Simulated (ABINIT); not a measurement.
# A GW chain in ABINIT: AlN (P6_3/mmc)

Wanted: ground state, empty states, screening and self-energy for AlN (P6_3/mmc).

Main program and level: ABINIT 10.8.3; LDA and many-body steps on it, plane waves.

Report form: the programs' logs are mostly left out.

**1. The starting structure**

The structure is hexagonal, space group P6_3/mmc (No. 194). The conventional cell has a = 3.312 Å, b = 3.312 Å, c = 4.188 Å, α = 90.00°, β = 90.00°, γ = 120.00°. Nearest to Al lie 5 N at 1.91 to 2.09 Å. Nearest to N lie 5 Al at 1.91 to 2.09 Å. Farther neighbours and most contacts between anions are not listed.

The cell and positions are those that the Materials Project relaxed with its own functionals (PBE, PBE+U or r2SCAN), kept fixed. This is not the form that AlN usually takes at ambient conditions.

**2. Ground state**

This step: ABINIT 10.8.3; DFT, LDA, plane waves, norm-conserving pseudopotentials.

The ground-state density comes first.

run.abi reads:

```
acell 3*1.0 Angstrom
rprim 
  3.312115741816 -0.000000000004 0.000000000000
  -1.656057870905 2.868376372688 0.000000000000
  0.000000000000 0.000000000000 4.187563000000
ntypat 2
znucl 13 7
natom 4
typat 1 1 2 2
xred 
  0.333333333333 0.666666666667 0.750000000000
  0.666666666667 0.333333333333 0.250000000000
  0.333333333333 0.666666666667 0.250000000000
  0.666666666667 0.333333333333 0.750000000000
pp_dirpath "pseudos"
pseudos "Al.upf, N.upf"
ecut 36
ngkpt 6 6 6
nshiftk 1
shiftk 0 0 0
kptopt 1
chksymbreak 0
nband 14
occopt 1
tolvrs 1e-10
nstep 60
prtwf 0
optforces 0
optstress 0
indata_prefix "in"
outdata_prefix "out"
tmpdata_prefix "tmp"
```

Started as:

```console
$ OMP_NUM_THREADS=1 mpirun -n 4 abinit run.abi > log
```

Elapsed: 11 s, on 4 MPI ranks of Arm Neoverse V1, shared host; peak memory 0.3 GiB; 43 s of CPU time.

This step gave:

- total energy: -698.5572 eV
- gap: 3.298 eV
- k of the valence top: 0, 0, 0
- k of the conduction bottom: 0, 0, 0
- least direct gap: 3.298 eV

The gap is direct, at Γ.

**3. Bands along the symmetry lines**

Levels along a band path, at the cheap level, show where the edges lie and whether the meshes to come will hold them.

run.abi reads:

```
acell 3*1.0 Angstrom
rprim 
  3.312115741816 -0.000000000004 0.000000000000
  -1.656057870905 2.868376372688 0.000000000000
  0.000000000000 0.000000000000 4.187563000000
ntypat 2
znucl 13 7
natom 4
typat 1 1 2 2
xred 
  0.333333333333 0.666666666667 0.750000000000
  0.666666666667 0.333333333333 0.250000000000
  0.333333333333 0.666666666667 0.250000000000
  0.666666666667 0.333333333333 0.750000000000
pp_dirpath "pseudos"
pseudos "Al.upf, N.upf"
ecut 36
iscf -2
irdden 1
kptopt 0
nkpt 75
kpt 
  0.00000000 0.00000000 0.00000000
  0.06250000 0.00000000 0.00000000
  0.12500000 0.00000000 0.00000000
  0.18750000 0.00000000 0.00000000
  0.25000000 0.00000000 0.00000000
  0.31250000 0.00000000 0.00000000
  0.37500000 0.00000000 0.00000000
  0.43750000 0.00000000 0.00000000
  0.50000000 0.00000000 0.00000000
  0.47916667 0.04166667 0.00000000
  0.45833333 0.08333333 0.00000000
  0.43750000 0.12500000 0.00000000
  0.41666666 0.16666666 0.00000000
  0.39583333 0.20833333 0.00000000
  0.37500000 0.25000000 0.00000000
  0.35416666 0.29166666 0.00000000
  0.33333333 0.33333333 0.00000000
  0.29166666 0.29166666 0.00000000
  0.25000000 0.25000000 0.00000000
  0.20833333 0.20833333 0.00000000
  0.16666666 0.16666666 0.00000000
  0.12500000 0.12500000 0.00000000
  0.08333333 0.08333333 0.00000000
  0.04166667 0.04166667 0.00000000
  0.00000000 0.00000000 0.00000000
  0.00000000 0.00000000 0.06250000
  0.00000000 0.00000000 0.12500000
  0.00000000 0.00000000 0.18750000
  0.00000000 0.00000000 0.25000000
  0.00000000 0.00000000 0.31250000
  0.00000000 0.00000000 0.37500000
  0.00000000 0.00000000 0.43750000
  0.00000000 0.00000000 0.50000000
  0.06250000 0.00000000 0.50000000
  0.12500000 0.00000000 0.50000000
  0.18750000 0.00000000 0.50000000
  0.25000000 0.00000000 0.50000000
  0.31250000 0.00000000 0.50000000
  0.37500000 0.00000000 0.50000000
  0.43750000 0.00000000 0.50000000
  0.50000000 0.00000000 0.50000000
  0.47916667 0.04166667 0.50000000
  0.45833333 0.08333333 0.50000000
  0.43750000 0.12500000 0.50000000
  0.41666666 0.16666666 0.50000000
  0.39583333 0.20833333 0.50000000
  0.37500000 0.25000000 0.50000000
  0.35416666 0.29166666 0.50000000
  0.33333333 0.33333333 0.50000000
  0.29166666 0.29166666 0.50000000
  0.25000000 0.25000000 0.50000000
  0.20833333 0.20833333 0.50000000
  0.16666666 0.16666666 0.50000000
  0.12500000 0.12500000 0.50000000
  0.08333333 0.08333333 0.50000000
  0.04166667 0.04166667 0.50000000
  0.00000000 0.00000000 0.50000000
  0.50000000 0.00000000 0.50000000
  0.50000000 0.00000000 0.43750000
  0.50000000 0.00000000 0.37500000
  0.50000000 0.00000000 0.31250000
  0.50000000 0.00000000 0.25000000
  0.50000000 0.00000000 0.18750000
  0.50000000 0.00000000 0.12500000
  0.50000000 0.00000000 0.06250000
  0.50000000 0.00000000 0.00000000
  0.33333333 0.33333333 0.50000000
  0.33333333 0.33333333 0.43750000
  0.33333333 0.33333333 0.37500000
  0.33333333 0.33333333 0.31250000
  0.33333333 0.33333333 0.25000000
  0.33333333 0.33333333 0.18750000
  0.33333333 0.33333333 0.12500000
  0.33333333 0.33333333 0.06250000
  0.33333333 0.33333333 0.00000000
istwfk *1
nband 15
nbdbuf 2
tolwfr 1e-08
nstep 40
prtwf 0
prtvol 0
indata_prefix "in"
outdata_prefix "out"
tmpdata_prefix "tmp"
```

It took 17 s on 4 MPI ranks; peak memory 0.3 GiB; 67 s of CPU time.

Numbers from this step:

| Item | Value |
| --- | --- |
| gap | 3.298 eV |
| k of the valence top | 0, 0, 0 |
| k of the conduction bottom | 0, 0, 0 |
| least direct gap | 3.298 eV |

The gap is 3.298 eV, as in the run before at this level.

The electronic bands at the labelled points (eV, zero at the top of the highest filled band; v1 is the highest filled band, c1 the lowest empty one):

```
    point     v4     v3     v2     v1    c1    c2    c3    c4
        Γ  -3.27  -1.60  -1.60   0.00  3.30  4.26  8.08  8.08
  halfway  -3.98  -3.21  -1.44  -1.11  4.64  5.98  7.59  8.71
        M  -4.49  -4.32  -2.89  -1.46  3.74  7.01  7.12  9.15
  halfway  -4.49  -4.27  -3.08  -2.02  4.87  5.85  7.89  8.76
        K  -4.53  -3.76  -3.76  -2.54  5.13  6.07  8.62  8.62
  halfway  -4.93  -2.99  -1.74  -1.42  5.23  6.51  7.08  7.65
        Γ  -3.27  -1.60  -1.60   0.00  3.30  4.26  8.08  8.08
  halfway  -3.04  -1.86  -1.86  -1.38  4.39  4.91  7.84  7.84
        A  -2.47  -2.47  -2.47  -2.47  5.59  5.59  8.29  8.29
  halfway  -2.89  -2.89  -1.87  -1.87  5.29  5.29  8.92  8.92
        L  -3.25  -3.25  -1.74  -1.74  4.98  4.98  9.13  9.13
  halfway  -4.33  -4.33  -1.12  -1.12  5.74  5.74  8.84  8.84
        H  -5.16  -5.16  -0.81  -0.81  6.77  6.77  7.96  7.96
  halfway  -3.44  -3.44  -1.53  -1.53  5.52  5.52  8.83  8.83
        A  -2.47  -2.47  -2.47  -2.47  5.59  5.59  8.29  8.29
jump to L  -3.25  -3.25  -1.74  -1.74  4.98  4.98  9.13  9.13
  halfway  -4.16  -3.43  -2.08  -1.50  4.39  4.96  8.95  9.87
        M  -4.49  -4.32  -2.89  -1.46  3.74  7.01  7.12  9.15
jump to H  -5.16  -5.16  -0.81  -0.81  6.77  6.77  7.96  7.96
  halfway  -6.11  -3.53  -1.91  -1.91  6.20  6.32  8.47  8.47
        K  -4.53  -3.76  -3.76  -2.54  5.13  6.07  8.62  8.62
```

**4. Empty states on the mesh, 3×3×2 mesh, 38 bands**

The sums over transitions need many empty states on a uniform mesh; this step solves for them.

run.abi reads:

```
acell 3*1.0 Angstrom
rprim 
  3.312115741816 -0.000000000004 0.000000000000
  -1.656057870905 2.868376372688 0.000000000000
  0.000000000000 0.000000000000 4.187563000000
ntypat 2
znucl 13 7
natom 4
typat 1 1 2 2
xred 
  0.333333333333 0.666666666667 0.750000000000
  0.666666666667 0.333333333333 0.250000000000
  0.333333333333 0.666666666667 0.250000000000
  0.666666666667 0.333333333333 0.750000000000
pp_dirpath "pseudos"
pseudos "Al.upf, N.upf"
ecut 36
ngkpt 3 3 2
nshiftk 1
shiftk 0 0 0
kptopt 1
chksymbreak 0
iscf -2
irdden 1
istwfk *1
nband 38
nbdbuf 4
tolwfr 1e-09
nstep 60
prtvol 0
indata_prefix "in"
outdata_prefix "out"
tmpdata_prefix "tmp"
```

Run time: 6.3 s. Hardware: 4 MPI ranks; peak memory 0.25 GiB; 25 s of CPU time.

This step gave:

```
gap                                                           : 3.298 eV
k of the valence top                                          : 0, 0, 0
k of the conduction bottom                                    : 0, 0, 0
least direct gap                                              : 3.298 eV
k points computed                                             : 6
lowest point of the top converged band, above the valence top : 31.30 eV
```

On this mesh the gap is 3.298 eV.

**5. Screening, 3×3×2 mesh, 34 bands, screening to 106.1 eV**

The RPA dielectric matrix is built and inverted for each q.

This step: RPA screening on LDA, plane waves, norm-conserving pseudopotentials.

Changes to run.abi since step 4:

```diff
@@ -22,10 +22,11 @@
 chksymbreak 0
-iscf -2
-irdden 1
 istwfk *1
-nband 38
-nbdbuf 4
-tolwfr 1e-09
-nstep 60
-prtvol 0
+occopt 1
+irdwfk 1
+optdriver 3
+nband 34
+ecuteps 3.9
+inclvkb 2
+awtr 1
+symchi 1
 indata_prefix "in"
```

Elapsed: 3.7 s, on 4 MPI ranks; peak memory 0.4 GiB; 14 s of CPU time.

Numbers from this step:

```
ε∞ with local fields, on this mesh, along the program's q direction : 4.831
the same without local fields                                       : 5.267
plasma frequency                                                    : 23.55 eV
plane waves in the screening matrix                                 : 97
```

Local fields lower ε∞ by 8 %. On a Γ-centred mesh this coarse the value itself is usually too large, while a short band sum pulls it down.

**6. Self-energy, 3×3×2 mesh, 34 bands, screening to 106.1 eV**

The self-energy is evaluated for the states that the input lists, and the levels follow from it, in one-shot runs by the linearised quasiparticle equation.

This step: G0W0 on LDA, plane waves, norm-conserving pseudopotentials.

Changes to run.abi since step 5:

```diff
@@ -25,8 +25,15 @@
 irdwfk 1
-optdriver 3
+optdriver 4
 nband 34
+gwcalctyp 0
+ecutsigx 36
+symsigma 1
+nkptgw 1
+kptgw 
+  0.0000000000 0.0000000000 0.0000000000
+bdgw 
+  6 10
 ecuteps 3.9
-inclvkb 2
-awtr 1
-symchi 1
+irdscr 1
+ppmodel 1
 indata_prefix "in"
```

The job ended after 2.5 s (4 MPI ranks; peak memory 0.11 GiB; 9.8 s of CPU time).

This step gave:

* G0W0 gap on the points computed: 4.400 eV
* starting gap on the mesh: 3.298 eV
* k of the valence top: 0, 0, 0
* k of the conduction bottom: 0, 0, 0
* Z at the valence top: 0.8
* Z at the conduction bottom: 0.823
* least direct G0W0 gap on the computed points: 4.400 eV

The gap on the mesh goes from 3.30 eV to 4.40 eV, a correction of +1.10 eV.

Limits: finite bands, cutoff and mesh; coarse k mesh. v1 is the top filled band, c1 the lowest empty one. The levels before and after the correction (eV, zero at the valence-band top of each column):

```
           conduction bottom  valence top
Kohn-Sham               3.30         0.00
     G0W0               4.40         0.00
```

|  | level | energy (eV) |
| --- | --- | --- |
| Kohn-Sham | Γ v3-v2 | -1.602 |
| Kohn-Sham | Γ v1 | 0.000 |
| Kohn-Sham | Γ c1 | 3.298 |
| Kohn-Sham | Γ c2 | 4.261 |
| G0W0 | Γ v3-v2 | -1.875 |
| G0W0 | Γ v1 | 0.000 |
| G0W0 | Γ c1 | 4.400 |
| G0W0 | Γ c2 | 5.426 |

**7. Where the time went**

Times are wall times on 4 MPI ranks of Arm Neoverse V1, shared host, good to a factor of about two.

```csv
step,time,share,memory (GiB)
ground state,11 s,27 %,0.3
bands along the symmetry lines,17 s,42 %,0.3
empty states on the mesh,6.3 s,16 %,0.25
screening,3.7 s,9 %,0.4
self-energy,2.5 s,6 %,0.11
```

**8. What came out**

* LDA gap: 3.30 eV, direct
* G0W0 gap on the mesh: 4.40 eV
* GW settings: 3×3×2 mesh, 34 bands, screening to 106.1 eV, Godby-Needs plasmon pole
* known limits: not at the basis limit; coarse k mesh

What this shows: G0W0 moves the gap on the mesh from 3.30 eV to 4.40 eV (+1.10 eV), with Z of 0.80 and 0.82 at the edges. Local fields lower the RPA ε∞ on this mesh from 5.27 to 4.83; a Γ-centred mesh this coarse tends to raise both, most where the direct gap is narrow, while a short band sum lowers them. Only 1 of the mesh's irreducible points was corrected, so a valley elsewhere could overtake. The dearest step here is «bands along the symmetry lines». Bands and cutoff are finite, so the gap is not at the basis limit. The miss can reach some tenths of an eV and take either sign; the mesh is an error of its own. In the G0W0 run levels were corrected at 1 k point alone, so a gap called «on the mesh» is the least over those, and an edge elsewhere would be missed. The 3×3×2 mesh is coarse for this cell, which bears on the long-range parts of exchange and screening.

[Paths, hosts, dates, memory and timing lines, banners, echoed tables and standing remarks are left out of the program output.]

[Logs are printed without paths, hosts, clocks, repeated set-up lines and the standing remarks that a program may print on its own settings, such as how far it seeks lower states.]

[Runs of the session that timed out or met a known fault of the program may be left out.]

[Hosts, paths, dates, database ids (printed as entryN), source tags and the programs' standing remarks are cut or masked in the printed files.]

[G0W0 gaps are taken among the corrected bands and points alone; a level outside them can change the order at an edge.]

[Where the unnamed code stands beside ABINIT at settings called matched, ABINIT's density can come from a denser mesh and the files from another edition; pairs whose starting gaps differed by over 0.03 eV were left out, so agreement reads better than it is.]
